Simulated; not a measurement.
## AlN (P6_3mc):F_i (void), thermodynamic levels from a 72-atom cell

Wanted: the transition levels of a interstitial in AlN (P6_3mc), from a cell of 72 host atoms with 1 F put in.

Main program and level: unnamed code; place-levels on r2SCAN runs: charge-transition levels and formation energies with image-charge correction and potential alignment at the atomic sites; PAW set soft_1.

### Step 1. The structure

The cell holds 73 atoms: 36 Al, 36 N and 1 F. Cell: a = 9.320 Å, b = 9.320 Å, c = 9.956 Å, α = 90.0°, β = 90.0°, γ = 120.0°. It derives from AlN (space group P6_3mc). Nearest the centre at fractional (0.667, 0.667, 0.345): F73 at 0.00 Å, Al65 at 2.03 Å, N67 at 2.03 Å, Al41 at 2.03 Å, N43 at 2.03 Å, N35 at 2.03 Å, Al33 at 2.03 Å, Al66 at 2.36 Å.

As a file:

```xyz
73
Lattice="9.3196 0.0000 0.0000 -4.6598 8.0710 0.0000 0.0000 0.0000 9.9565" Properties=species:S:1:pos:R:3 pbc="T T T"
Al    1.5533    0.8968    2.4852
Al    0.0000    1.7936    4.9743
N     1.5533    0.8968    4.3848
N     0.0000    1.7936    1.8957
Al    1.5533    0.8968    7.4634
Al    0.0000    1.7936    9.9525
N     1.5533    0.8968    9.3631
N     0.0000    1.7936    6.8739
Al    0.0000    3.5871    2.4852
Al   -1.5533    4.4839    4.9743
N     0.0000    3.5871    4.3848
N    -1.5533    4.4839    1.8957
Al    0.0000    3.5871    7.4634
Al   -1.5533    4.4839    9.9525
N     0.0000    3.5871    9.3631
N    -1.5533    4.4839    6.8739
Al   -1.5533    6.2774    2.4852
Al   -3.1065    7.1742    4.9743
N    -1.5533    6.2774    4.3848
N    -3.1065    7.1742    1.8957
Al   -1.5533    6.2774    7.4634
Al   -3.1065    7.1742    9.9525
N    -1.5533    6.2774    9.3631
N    -3.1065    7.1742    6.8739
Al    4.6598    0.8968    2.4852
Al    3.1065    1.7936    4.9743
N     4.6598    0.8968    4.3848
N     3.1065    1.7936    1.8957
Al    4.6598    0.8968    7.4634
Al    3.1065    1.7936    9.9525
N     4.6598    0.8968    9.3631
N     3.1065    1.7936    6.8739
Al    3.1065    3.5871    2.4852
Al    1.5533    4.4839    4.9743
N     3.1065    3.5871    4.3848
N     1.5533    4.4839    1.8957
Al    3.1065    3.5871    7.4634
Al    1.5533    4.4839    9.9525
N     3.1065    3.5871    9.3631
N     1.5533    4.4839    6.8739
Al    1.5533    6.2774    2.4852
Al    0.0000    7.1742    4.9743
N     1.5533    6.2774    4.3848
N     0.0000    7.1742    1.8957
Al    1.5533    6.2774    7.4634
Al    0.0000    7.1742    9.9525
N     1.5533    6.2774    9.3631
N     0.0000    7.1742    6.8739
Al    7.7663    0.8968    2.4852
Al    6.2130    1.7936    4.9743
N     7.7663    0.8968    4.3848
N     6.2130    1.7936    1.8957
Al    7.7663    0.8968    7.4634
Al    6.2130    1.7936    9.9525
N     7.7663    0.8968    9.3631
N     6.2130    1.7936    6.8739
Al    6.2130    3.5871    2.4852
Al    4.6598    4.4839    4.9743
N     6.2130    3.5871    4.3848
N     4.6598    4.4839    1.8957
Al    6.2130    3.5871    7.4634
Al    4.6598    4.4839    9.9525
N     6.2130    3.5871    9.3631
N     4.6598    4.4839    6.8739
Al    4.6598    6.2774    2.4852
Al    3.1065    7.1742    4.9743
N     4.6598    6.2774    4.3848
N     3.1065    7.1742    1.8957
Al    4.6598    6.2774    7.4634
Al    3.1065    7.1742    9.9525
N     4.6598    6.2774    9.3631
N     3.1065    7.1742    6.8739
F     3.1065    5.3807    3.4350
```

Known beforehand: the electronic dielectric constant, (4.49, 4.49, 4.72), and the static one, (8.15, 8.15, 9.65), computed on the host (DFPT, PBEsol, on the r2SCAN cell), and a cell off the functional's own equilibrium shifts the ionic part.

The cell's shortest repeat is 9.3 Å.

### Step 2. What was run first

A transition level is the Fermi level at which two charge states cost the same, so each charge needs its own total energy, at its own relaxed structure.

Each atom starts 0.05 Å or so off its site in a random direction: a symmetric start keeps its symmetry, and would miss off-centre moves and Jahn–Teller distortions. Forces are taken at one point at (¼, ¼, ¼). The cell holds 1 electron more than the neutral one, with a uniform background that keeps it neutral on the whole.

The sampling was tested on the host first: at the k-points planned (1x1x1 shifted 0.25 0.25 0.25) its energy lies -0.014 eV an atom from the dense-mesh value, under the bound of 0.02 eV set for this test; that bounds the host's error, not the defect's.

One of the inputs; charge, spin and start change from state to state.

Input file qm1.relax/input.yaml:

```yaml
crystal:
  lattice:
    - [3.10652185, 3.0e-08, 0.0]
    - [-1.55326095, 2.69032682, 0.0]
    - [0.0, 0.0, 4.97823886]
  atoms:
    - { symbol: Al, position: [0.66666667, 0.33333333, 0.49920333] }
    - { symbol: Al, position: [0.33333333, 0.66666667, 0.99920333] }
    - { symbol: "N", position: [0.66666667, 0.33333333, 0.88079667] }
    - { symbol: "N", position: [0.33333333, 0.66666667, 0.38079667] }
  supercell: [3, 3, 2]
  defects:
    - { interstitial: { symbol: F, position: [0.666667, 0.666667, 0.345] } }
total_charge: -1
basis:
  ecutwfc: 500
  xc_grid: 2
hamiltonian:
  xc: r2scan
  pseudopotentials: { kind: paw, paw: { folder: soft_1 } }
kpoints:
  mp_grid: { grid: [1, 1, 1], shift: [0.25, 0.25, 0.25] }
scf:
  occupations: { method: fixed }
  max_iter: 60
output:
  forces: true
  charged_corrections: { epsilon: [4.49, 4.49, 4.72], static_epsilon: [8.15, 8.15, 9.65] }
relax:
  f_tol: 0.02
  max_steps: 80
  random_displacement: { amplitude: 0.05, seed: 5668 }
checkpoint:
  write: "../qm1.relax.run"
  compress: false
  write_wavefunctions: true
  write_every: 100000
```

On the command line:

```console
dft run input.yaml --threads 4 --pin off --max-ram 7536MiB --backend cpu --events-out ev --progress --plain --runs-dir out
```

The relaxed structure is kept and the sampling changed to a 2×2×2 shifted mesh.

The run of this state that the levels use, under r2SCAN:

Input file qm1.point/input.yaml:

```yaml
crystal:
  checkpoint: "../qm1.relax.run"
  host: checkpoint
total_charge: -1
basis:
  ecutwfc: 500
  xc_grid: 2
hamiltonian:
  xc: r2scan
  pseudopotentials: { kind: paw, paw: { folder: soft_1 } }
kpoints:
  mp_grid: { grid: [2, 2, 2], shift: [0.5, 0.5, 0.5] }
scf:
  occupations: { method: fermi_dirac, width: 0.01 }
  max_iter: 60
output:
  forces: true
  eigenvalues: true
  charged_corrections:
    epsilon: [4.49, 4.49, 4.72]
    static_epsilon: [8.15, 8.15, 9.65]
    defect_position: [0.666667, 0.666667, 0.345]
  eigenstates: { localisation: true }
  populations: true
  band_densities: [{ bands: [v1, v1] }, { bands: [c1, c1] }]
  write_density: true
  write_potential: true
  volumetric_format: npy
checkpoint:
  read: "../qm1.relax.run"
  write: "../qm1.point.run"
  compress: false
  write_wavefunctions: false
  write_every: 100000
```

Relaxations under r2SCAN at one point at (¼, ¼, ¼); times on 4 threads of Arm Neoverse V2, shared host:

```
charge  moment (μB)  occupations    outcome  steps  largest displacement against the far atoms (Å)     time
    −1            0        fixed  converged      5                                            0.33     68 s
     0            1        fixed  converged     11                                            0.35  5.6 min
```

Single points under r2SCAN at a 2×2×2 shifted mesh; times on 4 threads of Arm Neoverse V2, shared host:

| charge | moment (μB) | occupations | outcome | time |
| --- | --- | --- | --- | --- |
| −1 | 0 | fermi-dirac | converged | 71 s |
| 0 | 1 | fermi-dirac | converged | 3.7 min |

Distances (Å) from F73 to the nearest atoms after relaxation with r2SCAN:

```csv
charge,moment (μB),1.,2.,3.,4.,5.,6.
−1,0,Al 1.85,Al 1.85,Al 1.85,N 2.30,N 2.30,N 2.30
0,1,Al 1.86,Al 1.86,Al 1.86,N 2.28,N 2.29,N 2.29
```

### Step 3. Levels against the band edges, r2SCAN

A charged cell interacts with its images and the background, and its potential has another zero than the host's. place-levels removes the first by a point-charge model, screened by the static dielectric constant since the ions have relaxed around the charge, and the second by comparing potentials at atoms far from the defect.

The host is a run of the defect-free crystal in the same cutoffs, grids and k-points, so that basis and sampling errors cancel in part in the differences. The host is run in a cell of 8 atoms on a matching mesh. Its band edges are searched through the zone by a band path, so the gap is smaller than, or equal to, that on the mesh. Chemical potentials are energies per atom of F (F2 molecule), run with the same functional and cutoff.

Input file levels.point.yaml:

```yaml
host:
  run: host.point.run
states: [qm1.point.run, q0_M1.point.run]
geometry_from:
  qm1.point.run: qm1.relax.run
  q0_M1.point.run: q0_M1.relax.run
  host.point.run: host.relax.run
chemical_potentials:
  F:
    energy: -806.862156
    dataset: "<sha256 of the dataset>"
epsilon: [4.49, 4.49, 4.72]
static_epsilon: [8.15, 8.15, 9.65]
vertical:
  - { from: qm1.point.run, to: qm1.point_neutral.run }
```

On the command line:

```console
dft place-levels levels.point.yaml -- --threads 4 --pin off --max-ram 7536MiB
```

Numbers of over 12 decimals in the logs are rounded to 6 here.

The program printed:

```text
[... repeated set-up lines and file paths are left out, and long positions are rounded to six places ...]
(0/-1) 0.187 eV above the valence edge, 4.691 eV under the conduction edge
formation energy of charge 0: +1.561 eV with the Fermi level at the valence edge
formation energy of charge -1: +1.748 eV with the Fermi level at the valence edge
vertical -1 to 0: no energy, since no alignment is typed
  the change from vertical[0].from (qm1.point.run) to vertical[0].to (qm1.point_neutral.run): by its potential at epsilon [4.49, 4.49, 4.72] it stands at 0.670 0.665 0.257, with an rms radius of about 4.2 Å (2.2 2.2 2.8 Å across the planes of the cell's [...]
  edges by r2scan, gap 4.878 eV; the host is sampled to repeats of 18.64 Å
  the defect's cells are sampled to repeats of 18.64 Å, like sampling
  charge 0: +0.000 eV for its dipole among its images, +0.001 omitted
  states[1] (q0_M1.point.run): levels filled in part (TS 0.004 eV): its energy is of no whole electron's
  charge -1: -34223.7076 eV with its correction of +0.124 eV, at epsilon [8.15, 8.15, 9.65], aligned at sites: +0.1384 eV, mean over 36 atomic sites at or beyond 4.66 Å from the defect at [0.6667, 0.6667, 0.3450], with +0.000000 for the charge's moments and [...]
  of states[1] (q0_M1.point.run): its displacements don't fall off away from the defect: farther atoms stand 0.018 Å off the host's places. [...]
  of states[0] (qm1.point.run): it parts from the run at its places by a charge that spreads by about 2.8 Å along one vector (1.7 Å or more is wide), by its potential at epsilon [4.49, 4.49, 4.72], taken for that of held ions (one typed too small widens it), [...]
  of vertical[0].from (qm1.point.run): its displacements don't fall off away from the defect: farther atoms stand 0.024 Å off the host's places. [...]
  vertical[0].to (qm1.point_neutral.run): levels filled in part (TS 0.005 eV): its energy is of no whole electron's
  of vertical[0].to (qm1.point_neutral.run): its displacements don't fall off away from the defect: farther atoms stand 0.024 Å off the host's places. [...]
```

Run time: 0.22 s. Hardware: 4 threads of Arm Neoverse V2, shared host.

Levels between the charges placed, in eV above the valence top:

|  | gap (eV) | (0/−1) |
| --- | --- | --- |
| r2SCAN | 4.88 | 0.19 |

Corrections by state:

```
charge  moment (μB)  image terms and alignment (eV)  band filling (eV)                               ε used  over the lowest of its charge, as the program ranks them, band filling apart (eV)
     0          1.0                           0.000                  -                                    -                                                                              0.000
    −1          0.0                           0.124                  -  principal values (8.15, 8.15, 9.65)                                                                              0.000
```

The charged structures listed were also run neutral, and place-levels reads from each pair, by the potential or the spins, how wide the charge is by which they differ; that can be the carrier of either run.

```csv
charge,rms radius (Å),spread where it is widest against the cell (Å),wide from (Å),reading
−1,4.2,2.81,1.72,wide
```

The neutral runs of these pairs need not share the spin of the lowest neutral state, and very wide values only mean spread over the cell.

From the program's caveats on the states, each cut to its opening words:

- charge 0 (1 μB): its displacements don't fall off away from the defect: farther atoms stand 0.018 Å off the host's places
- charge 0 (1 μB): flagged: stability check not made
- charge −1: it parts from the run at its places by a charge that spreads by about 2.8 Å along one vector (1.7 Å or more is wide), by its potential at epsilon [4.49, 4.49, [...]
- charge −1: its displacements don't fall off away from the defect: farther atoms stand 0.024 Å off the host's places

The host's formation energy from the elements is -1.627 eV per atom; it sets how far the chemical potentials can move.

Limit set by the element alone; other compounds of these elements are not counted. Chemical potentials from the elements' reference states: Al 0.00 eV, N -3.25 eV, F 0.00 eV. Formation energy by charge state (Al-rich; gap 4.88 eV):

| charge | at valence top (eV) | at conduction bottom (eV) | correction included (eV) |
| --- | --- | --- | --- |
| 0 | 1.56 | 1.56 | 0.00 |
| −1 | 1.75 | -3.13 | 0.12 |

```json
{"Fermi level (eV)": "0.00", "lowest formation energy (eV)": "1.56"}
{"Fermi level (eV)": "0.44", "lowest formation energy (eV)": "1.31"}
{"Fermi level (eV)": "0.89", "lowest formation energy (eV)": "0.86"}
{"Fermi level (eV)": "1.33", "lowest formation energy (eV)": "0.42"}
{"Fermi level (eV)": "1.77", "lowest formation energy (eV)": "-0.02"}
{"Fermi level (eV)": "2.22", "lowest formation energy (eV)": "-0.47"}
{"Fermi level (eV)": "2.66", "lowest formation energy (eV)": "-0.91"}
{"Fermi level (eV)": "3.11", "lowest formation energy (eV)": "-1.36"}
{"Fermi level (eV)": "3.55", "lowest formation energy (eV)": "-1.80"}
{"Fermi level (eV)": "3.99", "lowest formation energy (eV)": "-2.24"}
{"Fermi level (eV)": "4.43", "lowest formation energy (eV)": "-2.69"}
{"Fermi level (eV)": "4.88", "lowest formation energy (eV)": "-3.13"}
```

Limit set by the element alone; other compounds of these elements are not counted. Chemical potentials from the elements' reference states: N 0.00 eV, Al -3.25 eV, F 0.00 eV. Formation energies (N-rich), with the Fermi level at the valence top and at the conduction bottom (gap 4.88 eV):

| charge | at valence top (eV) | at conduction bottom (eV) | correction included (eV) |
| --- | --- | --- | --- |
| 0 | 1.56 | 1.56 | 0.00 |
| −1 | 1.75 | -3.13 | 0.12 |

```
Fermi level (eV)  lowest formation energy (eV)
            0.00                          1.56
            0.44                          1.31
            0.89                          0.86
            1.33                          0.42
            1.77                         -0.02
            2.22                         -0.47
            2.66                         -0.91
            3.11                         -1.36
            3.55                         -1.80
            3.99                         -2.24
            4.43                         -2.69
            4.88                         -3.13
```

### Step 4. The same at the relaxations' own k-points

The relaxations' own energies give the levels at their sampling, for comparison.

Input file levels.relax_mesh.yaml:

```yaml
host:
  run: host.relax.run
states: [qm1.relax.run, q0_M1.relax.run]
chemical_potentials:
  F:
    energy: -806.862156
    dataset: "<sha256 of the dataset>"
```

On the command line:

```console
dft place-levels levels.relax_mesh.yaml -- --threads 4 --pin off --max-ram 7536MiB
```

The program printed:

```text
(0/-1) 0.209 eV above the valence edge, 4.677 eV under the conduction edge
formation energy of charge 0: +1.589 eV with the Fermi level at the valence edge
formation energy of charge -1: +1.798 eV with the Fermi level at the valence edge
  edges by r2scan, gap 4.886 eV; the host is sampled to repeats of 13.64 Å
[... the lines on each state left out ...]
```

It took 0.08 s on 4 threads.

Levels between neighbouring charges, in eV above the valence top:

```
                        gap (eV)  (0/−1)
one point at (¼, ¼, ¼)      4.89    0.21
  a 2×2×2 shifted mesh      4.88    0.19
```

Going from one point at (¼, ¼, ¼) to a 2×2×2 shifted mesh moves the levels that carry no band-filling term by up to 0.02 eV and formation energies against the elements by up to 0.05 eV.

### Step 5. Outcome

```json
{
 "gap of the host": "4.88 eV (r2SCAN)",
 "level (0/minus 1)": "0.19 eV above the valence top",
 "lowest of the charges placed, just above the valence top (0.02 eV)": "0",
 "lowest of the charges placed, just below the conduction bottom (0.02 eV)": "−1",
 "lowest formation energy at mid-gap of the charges run, Al-rich": "-0.69 eV",
 "lowest formation energy at mid-gap of the charges run, N-rich": "-0.69 eV"
}
```

In words: Of the charges placed (−1 and 0), the lowest changes at 0.19 eV (0/−1) above the valence top, in a gap of 4.88 eV. Charges above 0 and below −1 were not placed, so these runs say nothing of levels that involve them. States placed: 0 at 1 μB; −1 at 0 μB. Other spin states or structures, where not listed, weren't placed. F is taken at its element; compounds, which aren't counted here, bound the chemical potentials and would shift these formation energies. Going from one point at (¼, ¼, ¼) to a 2×2×2 shifted mesh moves the levels that carry no band-filling term by up to 0.02 eV and formation energies against the elements by up to 0.05 eV. Limits: r2SCAN makes the gap too small and tends to spread out bound carriers; where a gas molecule sets a chemical potential or the host's formation energy, its binding is uncorrected.

[Logs are printed without paths, hosts, clocks, repeated set-up lines and the standing remarks that a program may print on its own settings, such as how far it seeks lower states.]

[Hosts, paths, dates, database ids (printed as entryN), source tags and the programs' standing remarks are cut or masked in the printed files.]

[Where a table of states has a column of steps, it counts the stored structures, which are thinned; the runs took as many ionic steps or more.]

[A defect's name tells the site on which it was built; relaxed atoms can leave that site.]

[For some hosts the program warned that the k-mesh of the response run may be too coarse for force constants and the static dielectric constant; such warnings are not shown here.]
